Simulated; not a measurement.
# Bilayer Bi2Te3: surface electronic structure

Aim: the bands that angle-resolved photoemission would see on bilayer Bi2Te3, and the vacuum level.

Main program and level: unnamed code; DFT, PBEsol, plane-wave PAW, default files, scalar-relativistic, in the first sound run; inputs show where later runs differ.

## 1. The starting structure

Symmetry: R-3m, No. 166, trigonal system. The conventional cell has a = 4.386 Å, b = 4.386 Å, c = 30.497 Å, α = 90.00°, β = 90.00°, γ = 120.00°. Nearest to Bi lie 6 Te at 3.07 to 3.25 Å. Nearest to Te lie 3 Bi at 3.07 Å. Te has 6 Bi at 3.25 Å nearest. Farther neighbours and most contacts between anions are not listed.

Structure file:

```cif
data_structure
_symmetry_space_group_name_H-M 'R-3m:H'
_symmetry_Int_Tables_number 166
_cell_length_a 4.3860
_cell_length_b 4.3860
_cell_length_c 30.4970
_cell_angle_alpha 90.000
_cell_angle_beta 90.000
_cell_angle_gamma 120.000
_cell_volume 508.07
loop_
_atom_site_label
_atom_site_type_symbol
_atom_site_symmetry_multiplicity
_atom_site_Wyckoff_symbol
_atom_site_fract_x
_atom_site_fract_y
_atom_site_fract_z
_atom_site_occupancy
Bi1 Bi 6 c 0.66667 0.33333 0.93333 1
Te1 Te 6 c 0.00000 0.00000 0.79050 1
Te2 Te 3 a 0.00000 0.00000 0.00000 1
```

## 2. The crystal that the slab is cut from

The crystal itself, as given and without relaxation, is the reference for what the surface changes.

File input.yaml:

```yaml
crystal:
  lattice:
    - [2.193, 1.2661291403, 10.1656666667]
    - [-2.193, 1.2661291403, 10.1656666667]
    - [0.0, -2.5322582807, 10.1656666667]
  atoms:
    - { symbol: Bi, position: [0.6, 0.6, 0.6] }
    - { symbol: Bi, position: [0.4, 0.4, 0.4] }
    - { symbol: Te, position: [0.7905, 0.7905, 0.7905] }
    - { symbol: Te, position: [0.2095, 0.2095, 0.2095] }
    - { symbol: Te, position: [0.0, 0.0, 0.0] }
kpoints:
  mp_grid: { grid: [8, 8, 8] }
scf:
  occupations: { method: fermi_dirac, width: 0.02 }
  n_extra_bands: 12
hamiltonian:
  xc: pbesol
  pseudopotentials: { kind: paw }
output:
  forces: true
  stress: true
  dos:
    projected: true
    de: 0.05
    e_range: [-30, 12]
    nscf_kmesh: { grid: [10, 10, 10] }
```

On the command line:

```sh
> dft run input.yaml --threads 8 --pin off --max-ram 20480MiB --backend cpu --events-out ev --progress --plain --runs-dir out
```

Numbers of over 12 decimals in the logs are rounded to 6 here.

What it wrote:

```text
basis.fft_grid_basis auto: the FFT boxes are laid along the combinations [[1, 0, -1], [0, 1, -1], [0, 0, 1]] of the cell's own vectors, 4.386, 4.386 and 10.476 Å long. The dense box has 30×30×72 points. Along the cell's own vectors, as sized, it would have 72×72×72, 5.76 times as many. Of the 12 symmetry operations that the crystal satisfies within crystal.symmetry.tolerance (time reversal apart; of a slab, those tha [...]
scf.n_extra_bands = 12 over 39 filled bands (N_el = 78.0): the run solves 51 bands
Engine: dft, aarch64-unknown-linux-gnu
Pseudopotentials: kind: paw
Pseudopotential: Bi, paw, valence charge 15, recommended cutoff 420 eV (normal), Bi.paw
Pseudopotential: Te, paw, valence charge 16, recommended cutoff 420 eV (normal), Te.paw
Functional definition: PBEsol
  exchange = pbesol_x
  correlation = pbesol_c
Crystal: 5 atoms, lattice volume = 169.357 Å³
Basis set: ecut = 420 eV, 3345 PW (Γ), FFT grids on a1−a3, a2−a3, a3, exchange–correlation on 60×60×144 points (8 copies of the dense FFT grid, shifted against one another)
Bands: 51, of which v1, the nominal top of the filled ones, is band 39 counted from 1 (38 counted from 0)
Symmetry: 12 space group operations
Space group: R-3m (ITA 166), of the structure as read, at distance tolerance 5.5e-5 Å
k-points: 65 of 512
Non-local potential: Bi, projectors of the file, l = 0: 2, l = 1: 2, l = 2: 2, l = 3: 2
Non-local potential: Te, projectors of the file, l = 0: 2, l = 1: 2, l = 2: 2, l = 3: 2
PAW form: soft (Blöchl's): semilocal exchange-correlation on the pseudo side does not see the compensation charge
PAW frozen core: Bi, regenerated for the run's functional, and the local potential with it (the file was generated under x = pbe(κ = 0.804, μ = 0.219515), c = pbe(β = 0.066725))
PAW frozen core: Te, regenerated for the run's functional, and the local potential with it (the file was generated under x = pbe(κ = 0.804, μ = 0.219515), c = pbe(β = 0.066725))
PAW one-centre angular grid: Bi, 590 points (default); XC on 64 Gauss nodes
PAW one-centre angular grid: Te, 590 points (default); XC on 64 Gauss nodes
Initial density: superposition of atomic densities (neutral atoms: chi_scale 0, normalization atom), corrected by the library's trained network
Initial wavefunctions: pseudopotential atomic-orbital guess
Functional: x = pbesol(κ = 0.804, μ = 0.123457), c = pbesol(β = 0.046)
SCF iter   1: F=—  HF=-45189.660451 eV  |F-HF|=—  |Δ(HF+E_count)|=         —  Δρ=2.00e-3  dr2=1.21e-2  ethr=1.77e-3  ⟨swp⟩=8.7  Hψ=15250  notcnv=0  defer=47
preconditioner: auto → Resta (q_TF=auto, 2.398 Å⁻¹)  ε∞=3.4  [insulator: Δε(μ)=0.224 eV  Ē_g=9.779 eV  σ=0.020 eV  W_gap=0.99  n_scr=42 (ndim 8)  ℏωp=15.1 eV  f_vac=0.015  D(μ)=0.00/eV (n_scr^D=0)  ε∞_Penn≈3.4]
SCF iter   2: F=—  HF=-45189.653694 eV  |F-HF|=—  |Δ(HF+E_count)|=   6.76e-3  Δρ=1.05e-3  dr2=2.23e-3  ethr=1.56e-5  ⟨swp⟩=2.9  Hψ=6147  notcnv=0  defer=310
SCF iter   3: F=—  HF=-45189.653480 eV  |F-HF|=—  |Δ(HF+E_count)|=   2.14e-4  Δρ=4.26e-4  dr2=9.68e-4  ethr=2.86e-6  ⟨swp⟩=2.0  Hψ=5070  notcnv=0  defer=310
SCF iter   4: F=—  HF=-45189.653458 eV  |F-HF|=—  |Δ(HF+E_count)|=   2.17e-5  Δρ=1.85e-4  dr2=1.03e-4  ethr=1.24e-6  ⟨swp⟩=1.6  Hψ=3200  notcnv=0  defer=310
SCF iter   5: F=—  HF=-45189.653467 eV  |F-HF|=—  |Δ(HF+E_count)|=   9.14e-6  Δρ=7.29e-5  dr2=1.15e-5  ethr=1.32e-7  ⟨swp⟩=2.3  Hψ=4437  notcnv=0  defer=310
SCF iter   6: F=—  HF=-45189.653489 eV  |F-HF|=—  |Δ(HF+E_count)|=   2.15e-5  Δρ=1.58e-5  dr2=6.65e-7  ethr=1.47e-8  ⟨swp⟩=2.0  Hψ=3637  notcnv=0  defer=310
SCF iter   7: F=-45189.653489 eV  HF=-45189.653489 eV  |F-HF|=1.12e-8  |Δ(HF+E_count)|=   5.31e-7  Δρ=3.28e-6  dr2=2.79e-8  ethr=1.28e-10  ⟨swp⟩=13.4  Hψ=18228  notcnv=0
SCF 1 converged in 7 iterations: F = -45189.653489 eV  dr2 = 2.79e-8
  greatest PAW one-centre occupation: 0.998 electrons in one spin orbital (limit 2), on the Te atom at site 3 (counted from 0), in its partial waves of l = 2
NSCF: frozen V_eff on 116 k-points
SCF converged after 7 iterations
Free energy (F): -45189.653489 eV
Harris-Foulkes:  -45189.653489 eV  (|F-HF|=1.12e-8)
Internal energy: -45189.653486 eV  (E = F + TS)
E sigma→0 (E₀):  -45189.653488 eV
Entropy (-TS):   -0.000003 eV (-0.001 meV/atom)
Fermi energy:    9.274621 eV
--- Per-component energies (eV) ---
  E_band       = -1000.086759
  E_kinetic    = 1145.413806
  E_local      = -6874.496552  (includes V_loc(G=0)·N_el)
  E_nonlocal   = 202.627424
  E_hartree    = 3421.304105
  E_xc         = -671.409542
  E_vxc        = -601.475830  (∫ρ·V_xc dr)
  E_paw        = -34772.371485  (= ΣΔE_a)
  E_vpaw       = -1714.762595  (= ΣTr[D̂ρ^β])
  E_aug_tail   = -0.001520  (compensation charges beyond the density's cutoff)
  E_ewald      = -7642.023672
  E_core_change = 1.303950  (= ΣΔE_core)
  E_smearing   = -0.000003  (= −TS)
  E_closure    = -0.000000  (closes the sum)
  Σ components = -45189.653489   (vs F -45189.653489, Δ=0.00e0)
--- Forces (eV/Å), atoms counted from 1 ---
  atom   1  Bi     0.00000000     0.00000000    -0.04900901
  atom   2  Bi     0.00000000    -0.00000000     0.04900901
  atom   3  Te     0.00000000     0.00000000    -0.11946011
  atom   4  Te     0.00000000    -0.00000000     0.11946011
  atom   5  Te    -0.00000000     0.00000000    -0.00000000
  max |Σ_I F_I| component: 1.39e-17 eV/Å
--- Stress (GPa, compression-positive) ---
       -0.494581       0.000000      -0.000000
        0.000000      -0.494581       0.000000
       -0.000000       0.000000      -0.801411
  P = ⅓ Tr σ = -0.5969 GPa (-5.969 kbar)
--- Band table (eV; the first three rows and the last of 65) ---
  k-point 0: bands = [... 35 lower, 7.4640, 8.3061, 8.3061, 9.1563, 9.3928, 9.7990, 9.7990, 11.1023, ... 8 higher]
  k-point 1: bands = [... 35 lower, 7.8223, 8.0381, 8.2443, 8.3995, 10.2993, 10.4274, 10.5382, 10.9851, ... 8 higher]
  k-point 2: bands = [... 35 lower, 7.1201, 8.1907, 8.2852, 8.5412, 10.1462, 10.5669, 10.6144, 11.6481, ... 8 higher]
  k-point 64: bands = [... 35 lower, 7.7568, 8.0122, 8.0122, 8.6956, 9.9751, 10.2867, 10.2867, 10.7936, ... 8 higher]
```

Elapsed: 14 s, on 8 threads of Arm Neoverse V1, shared host; peak memory 0.93 GiB; 1.8 min of CPU time.

This step gave:

```
free energy                                    : -45189.6535 eV
Fermi energy                                   : 9.275 eV
symmetry operations                            : 12
pressure                                       : -0.5969 GPa
gap on the k-mesh                              : 0.2365 eV
zero of energy                                 : valence-band maximum
share of occupied states in no projected shell : 0.0037 of the occupied states in the window
```

Simulated valence spectra by photon energy, shown to 13 eV, since a deeper line would dwarf them at some energies; the 100 % can be that line's tail at the edge; this run's widths, added to any smearing of the DOS itself: Gaussian 0.2 eV, Lorentzian 0.1 eV. Table of intensity by binding energy, zero at the valence-band maximum; values in % of the maximum within 13 eV:

| binding energy (eV) | 21.2 eV | 40.8 eV | 600 eV | 1486.7 eV | 9251.7 eV |
| --- | --- | --- | --- | --- | --- |
| -1.0 | 0.718 | 0.822 | 0.638 | 0.695 | 0.424 |
| -0.5 | 1.22 | 1.30 | 1.06 | 1.14 | 0.690 |
| 0.0 | 3.15 | 3.12 | 2.71 | 2.87 | 1.73 |
| 0.5 | 49.8 | 46.1 | 43.0 | 45.0 | 26.6 |
| 1.0 | 96.4 | 89.1 | 81.9 | 85.5 | 48.8 |
| 1.5 | 75.1 | 71.7 | 61.7 | 65.0 | 38.6 |
| 2.0 | 73.2 | 74.2 | 55.9 | 60.0 | 38.9 |
| 2.5 | 82.3 | 85.9 | 59.5 | 64.8 | 44.0 |
| 3.0 | 89.9 | 93.8 | 64.6 | 70.3 | 47.7 |
| 3.5 | 87.6 | 91.7 | 62.2 | 67.9 | 46.1 |
| 4.0 | 70.3 | 74.0 | 48.8 | 53.5 | 36.5 |
| 4.5 | 39.5 | 42.3 | 26.7 | 29.5 | 20.6 |
| 5.0 | 29.6 | 32.0 | 19.8 | 22.0 | 15.5 |
| 5.5 | 2.32 | 2.71 | 1.77 | 1.98 | 1.39 |
| 6.0 | 0.928 | 1.25 | 0.875 | 0.985 | 0.706 |
| 6.5 | 0.594 | 0.921 | 0.699 | 0.790 | 0.592 |
| 7.0 | 0.446 | 0.795 | 0.683 | 0.769 | 0.615 |
| 7.5 | 0.389 | 0.781 | 0.839 | 0.929 | 0.815 |
| 8.0 | 0.815 | 1.57 | 3.84 | 4.01 | 4.24 |
| 8.5 | 2.43 | 4.00 | 11.6 | 12.1 | 13.1 |
| 9.0 | 4.08 | 6.51 | 18.4 | 19.1 | 20.8 |
| 9.5 | 8.65 | 13.6 | 38.8 | 40.2 | 43.7 |
| 10.0 | 11.9 | 19.4 | 55.7 | 57.6 | 62.5 |
| 10.5 | 8.86 | 18.5 | 48.7 | 49.7 | 51.8 |
| 11.0 | 10.3 | 28.1 | 66.9 | 67.3 | 68.1 |
| 11.5 | - | 19.1 | 53.7 | 56.9 | 64.7 |
| 12.0 | - | 15.6 | 40.7 | 43.1 | 48.5 |
| 12.5 | - | 13.1 | 33.6 | 35.5 | 39.6 |

The spectra weight each projected shell by its atomic cross section (Dirac–Hartree–Slater) and angular factor, for unpolarised light with the analyser at 90° from the beam. Broadening, on top of any smearing of the DOS itself: a Gaussian of 0.2 eV and a Lorentzian of 0.1 eV plus 0 times the binding energy (full widths), Fermi edge at 20 K. Curves are cut 10 eV under the photon energy, above any shell that the free atom's threshold puts out of reach, or at the lower edge of the window: 11.2 eV at 21.2 eV, 24.6 eV at 40.8 eV, 24.6 eV at 600 eV, 24.6 eV at 1486.7 eV and 24.6 eV at 9251.7 eV. Dipole terms alone, which is rough above 3 keV; no background, satellites or final-state effects.

How the area divides among the shells (%):

```csv
shell,21.2 eV,40.8 eV,600 eV,1486.7 eV,9251.7 eV
Bi 6s,3.0,0.2,3.0,2.4,7.1
Bi 6p,28.7,3.1,2.1,2.1,5.1
Bi 5d,0.0,91.3,74.2,81.5,67.8
Te 5s,0.4,0.8,8.2,5.4,11.1
Te 5p,67.9,4.6,12.4,8.7,8.9
```

Cross sections used, in Mb an electron:

```
shell  21.2 eV  40.8 eV  600 eV  1486.7 eV  9251.7 eV
Bi 6s     0.44    0.037  0.0022     5.5e-4     2.3e-5
Bi 6p      1.4     0.22  0.0013     3.6e-4     1.3e-5
Bi 5d        -      2.4   0.013     0.0041     4.9e-5
Te 5s    0.034    0.053  0.0039     8.4e-4     2.5e-5
Te 5p      1.4     0.15  0.0028     6.2e-4     9.8e-6
```

## 3. Relaxing the atoms

System of this step: Bi2Te3. The cell holds 10 atoms: 6 Te and 4 Bi. Cell: a = 4.386 Å, b = 4.386 Å, c = 32.719 Å, α = 90.0°, β = 90.0°, γ = 120.0°. It derives from Bi2Te3. How the cell was made: sheets cut from a layered crystal; 2 sheets. Regions: L1, 1 atom (1 Te); L2, 1 atom (1 Bi); L3, 1 atom (1 Te); mid, 2 atoms (2 Te); rest, 5 atoms (3 Bi and 2 Te). Vacuum lies along c.

Levels and vacuum steps follow bond lengths, so the atoms are relaxed first. A dispersion term is on, which sets the spacing of the sheets.

File input.yaml:

```yaml
crystal:
  lattice:
    - [4.386, 0.0, 0.0]
    - [-2.193, 3.798387421, 0.0]
    - [0.0, 0.0, 32.7187570001]
  atoms:
    - { symbol: Te, position: [0.0, 0.0, 0.770773688] }
    - { symbol: Bi, position: [0.666666667, 0.333333333, 0.717488906] }
    - { symbol: Te, position: [0.333333333, 0.666666667, 0.655349219] }
    - { symbol: Bi, position: [0.0, 0.0, 0.593209531] }
    - { symbol: Te, position: [0.666666667, 0.333333333, 0.539924749] }
    - { symbol: Te, position: [0.333333333, 0.666666667, 0.460075251] }
    - { symbol: Bi, position: [0.0, 0.0, 0.406790469] }
    - { symbol: Te, position: [0.666666667, 0.333333333, 0.344650781] }
    - { symbol: Bi, position: [0.333333333, 0.666666667, 0.282511094] }
    - { symbol: Te, position: [0.0, 0.0, 0.229226312] }
kpoints:
  mp_grid: { grid: [6, 6, 1] }
scf:
  occupations: { method: fermi_dirac, width: 0.02 }
  n_extra_bands: 10
hamiltonian:
  xc: pbesol
  pseudopotentials: { kind: paw }
  dispersion: d3bj
output:
  forces: true
  write_potential: true
  volumetric_format: []
relax:
  f_tol: 0.03
  max_steps: 45
```

What it wrote:

```text
[...]
Crystal: 10 atoms, lattice volume = 545.086 Å³
Basis set: ecut = 420 eV, 10699 PW (Γ), exchange–correlation on 60×60×450 points (8 copies of the dense FFT grid, shifted against one another)
Bands: 88, of which v1, the nominal top of the filled ones, is band 78 counted from 1 (77 counted from 0)
Symmetry: 12 space group operations
[...]
k-points: 7 of 36
[...]
SCF iter   1: F=—  HF=-90382.950496 eV  |F-HF|=—  |Δ(HF+E_count)|=         —  Δρ=1.92e-3  dr2=1.64e-1  ethr=1.77e-3  ⟨swp⟩=8.9  Hψ=2712  notcnv=0
[...]
SCF iter   7: F=-90382.937497 eV  HF=-90382.937496 eV  |F-HF|=1.39e-6  |Δ(HF+E_count)|=   4.09e-6  Δρ=1.48e-5  dr2=1.65e-6  ethr=1.44e-8  ⟨swp⟩=12.3  Hψ=6194  notcnv=0
SCF 1 converged in 7 iterations: F = -90382.937497 eV  dr2 = 1.65e-6
[...]
relax step   1: F+E_penalty+E_count = -90382.93749705 eV  Δ(F+E_penalty+E_count) = +0.000e0 eV  max|allowed force component| = 3.764e-1 eV/Å  Δτ_max = 0.0000 Å  (7 SCF iters, dr2 threshold 2.25e-5 eV, accepted)
[...]
iter 1 solved again at ethr=4.93e-5 eV; its pass at ethr=3.10e-3 eV (dr2=7.69e-2 eV) is discarded
[...]
SCF iter   7: F=-90382.999946 eV  HF=-90382.999945 eV  |F-HF|=8.34e-7  |Δ(HF+E_count)|=   7.40e-6  Δρ=1.22e-5  dr2=1.85e-6  ethr=5.68e-9  ⟨swp⟩=12.0  Hψ=5263  notcnv=0
SCF 2 converged in 7 iterations: F = -90382.999946 eV  dr2 = 1.85e-6
  Residual-converged pass: ⟨swp⟩=1.0  Hψ=644  notcnv=0  max |occ|·‖R‖ = 7.0e-9 eV (tolerance 1.0e-8 eV)  dr2=1.85e-6  dr2_onsite=6.20e-8  max |Δocc| = 6.4e-15
relax step   2: F+E_penalty+E_count = -90382.99994552 eV  Δ(F+E_penalty+E_count) = -6.245e-2 eV  max|allowed force component| = 2.171e-1 eV/Å  Δτ_max = 0.1947 Å  (7 SCF iters, dr2 threshold 8.85e-6 eV, accepted)
SCF iter   1: F=—  HF=-90383.037793 eV  |F-HF|=—  |Δ(HF+E_count)|=         —  Δρ=2.39e-3  dr2=4.98e-2  ethr=3.64e-4  ⟨swp⟩=6.7  Hψ=1655  notcnv=0  defer=20
[...]
SCF iter   8: F=-90383.034566 eV  HF=-90383.034566 eV  |F-HF|=4.33e-8  |Δ(HF+E_count)|=   1.25e-7  Δρ=5.91e-6  dr2=2.95e-7  ethr=1.89e-9  ⟨swp⟩=11.1  Hψ=4995  notcnv=0
SCF 3 converged in 8 iterations: F = -90383.034566 eV  dr2 = 2.95e-7
relax step   3: F+E_penalty+E_count = -90383.03456634 eV  Δ(F+E_penalty+E_count) = -3.462e-2 eV  max|allowed force component| = 1.135e-1 eV/Å  Δτ_max = 0.1259 Å  (8 SCF iters, dr2 threshold 2.95e-6 eV, accepted)
[...]
relax step   4: F+E_penalty+E_count = -90383.03949615 eV  Δ(F+E_penalty+E_count) = -4.930e-3 eV  max|allowed force component| = 4.496e-2 eV/Å  Δτ_max = 0.0327 Å  (6 SCF iters, dr2 threshold 3.53e-6 eV, accepted)
SCF iter   1: F=—  HF=-90383.040539 eV  |F-HF|=—  |Δ(HF+E_count)|=         —  Δρ=5.55e-4  dr2=2.12e-3  ethr=1.14e-5  ⟨swp⟩=5.7  Hψ=1563  notcnv=0  defer=30
[...]
SCF iter   7: F=-90383.040546 eV  HF=-90383.040546 eV  |F-HF|=5.52e-9  |Δ(HF+E_count)|=   3.21e-7  Δρ=2.42e-6  dr2=5.12e-8  ethr=6.41e-11  ⟨swp⟩=9.3  Hψ=4882  notcnv=0
SCF 5 converged in 7 iterations: F = -90383.040546 eV  dr2 = 5.12e-8
relax step   5: F+E_penalty+E_count = -90383.04054609 eV  Δ(F+E_penalty+E_count) = -1.050e-3 eV  max|allowed force component| = 5.154e-3 eV/Å  Δτ_max = 0.0247 Å  (7 SCF iters, accepted)
NSCF: frozen V_eff on 7 k-points
the band table was solved once a step of the walk had ended and its energy, with any forces and stress, was formed, with the checks that follow a solve (2843 applications of the Hamiltonian). They found nothing against the state; the energy, forces and stress were not computed again (output.eigenvalues in the input reference)
WARN: The output density's exchange-correlation potential varies sharply where the density is thin. Do not read a vacuum level from v_tot or v_xc, or from such a field of the output density. On a cell that repeats whose density bears no net charge and no dipole along the vacuum's axis use v_es (v_loc + v_h of the components); under efield.dipole_correction with no amplitude use v_es + v_field, which holds any externa [...]
SCF converged after 7 iterations
Free energy (F): -90383.040546 eV
[...]
Internal energy: -90383.040546 eV  (E = F + TS)
E sigma→0 (E₀):  -90383.040546 eV
Entropy (-TS):   -0.000000 eV (-0.000 meV/atom)
Fermi energy:    3.771418 eV
[...]
--- Forces (eV/Å), atoms counted from 1 ---
  atom   1  Te    -0.00000000     0.00000000    -0.00006016
  atom   2  Bi     0.00000000    -0.00000000    -0.00148465
  atom   3  Te    -0.00000000     0.00000000     0.00006459
  atom   4  Bi     0.00000000     0.00000000     0.00515408
  atom   5  Te     0.00000000    -0.00000000     0.00282132
  atom   6  Te    -0.00000000     0.00000000    -0.00282132
  atom   7  Bi     0.00000000    -0.00000000    -0.00515408
  atom   8  Te    -0.00000000    -0.00000000    -0.00006459
  atom   9  Bi     0.00000000     0.00000000     0.00148465
  atom  10  Te     0.00000000    -0.00000000     0.00006016
  max |Σ_I F_I| component: 1.19e-17 eV/Å
--- Band table (eV; the first three rows and the last of 7) ---
  k-point 0: bands = [... 74 lower, 2.6745, 2.8590, 2.8590, 3.5307, 4.0118, 4.4289, 4.4941, 4.4941, ... 6 higher]
  k-point 1: bands = [... 74 lower, 2.8583, 2.9914, 3.2767, 3.4150, 4.5092, 4.8565, 4.8614, 5.1262, ... 6 higher]
  k-point 2: bands = [... 74 lower, 2.5010, 2.9134, 2.9615, 3.1882, 4.6515, 5.1333, 5.1547, 5.4393, ... 6 higher]
  k-point 6: bands = [... 74 lower, 2.4369, 3.0044, 3.0044, 3.2345, 5.2781, 5.2781, 5.5498, 6.1249, ... 6 higher]
--- Relaxed structure (5 steps of the walk, 5 accepted, 0 SCFs on fresh bases) ---
  F+E_penalty+E_count = -90383.04054609 eV   max|allowed force component| = 5.154e-3 eV/Å
  atoms:
    - { symbol: Te, position: [0, 0, 0.760151] }
    - { symbol: Bi, position: [0.666667, 0.333333, 0.708719] }
    - { symbol: Te, position: [0.333333, 0.666667, 0.648183] }
    - { symbol: Bi, position: [0, 0, 0.588371] }
    - { symbol: Te, position: [0.666667, 0.333333, 0.536294] }
    - { symbol: Te, position: [0.333333, 0.666667, 0.463706] }
    - { symbol: Bi, position: [0, 0, 0.411629] }
    - { symbol: Te, position: [0.666667, 0.333333, 0.351817] }
    - { symbol: Bi, position: [0.333333, 0.666667, 0.291281] }
    - { symbol: Te, position: [0, 0, 0.239849] }
```

The job ended after 17 s (8 threads; peak memory 1.8 GiB).

The steps of the relaxation:

```csv
step,energy less that of the first step (eV),largest force component (eV/Å)
1,0.0000,0.3764
2,-0.0624,0.2171
3,-0.0971,0.1135
4,-0.1020,0.0450
5,-0.1030,0.0052
```

The run keeps the 12 symmetry operations that it works with, so distortions that break them were not tested.

The atoms that moved most (Å):

```csv
atom,dx,dy,dz,length
Te1,0.000,0.000,-0.348,0.348
Te10,0.000,0.000,0.348,0.348
Bi9,0.000,0.000,0.287,0.287
Bi2,0.000,0.000,-0.287,0.287
Te8,0.000,0.000,0.234,0.234
Te3,0.000,0.000,-0.234,0.234
Bi4,0.000,0.000,-0.158,0.158
Bi7,0.000,0.000,0.158,0.158
```

This step gave:

```yaml
free_energy: -90383.0405 eV
fermi_energy: 3.771 eV
gap_on_the_k_mesh: 0.4810 eV
ionisation_potential_upper_face: 5.201 eV
upper_vacuum_level_less_the_lowest_empty_level_kohn_sham_affinity: 4.720 eV
ionisation_potential_lower_face: 5.201 eV
```

The relaxation ends 10 meV an atom lower, with a largest force component of 0.0052 eV/Å.

(Part 1 of 3 ends here.)

[Logs are printed without paths, hosts, clocks, repeated set-up lines and the standing remarks that a program may print on its own settings, such as how far it seeks lower states.]

[Hosts, paths, dates, database ids (printed as entryN), source tags and the programs' standing remarks are cut or masked in the printed files.]

[Maps of the electrostatic potential energy from the program leave out the sawtooth potential of an applied field or a dipole correction, so their vacuum need not be flat; work functions include it.]
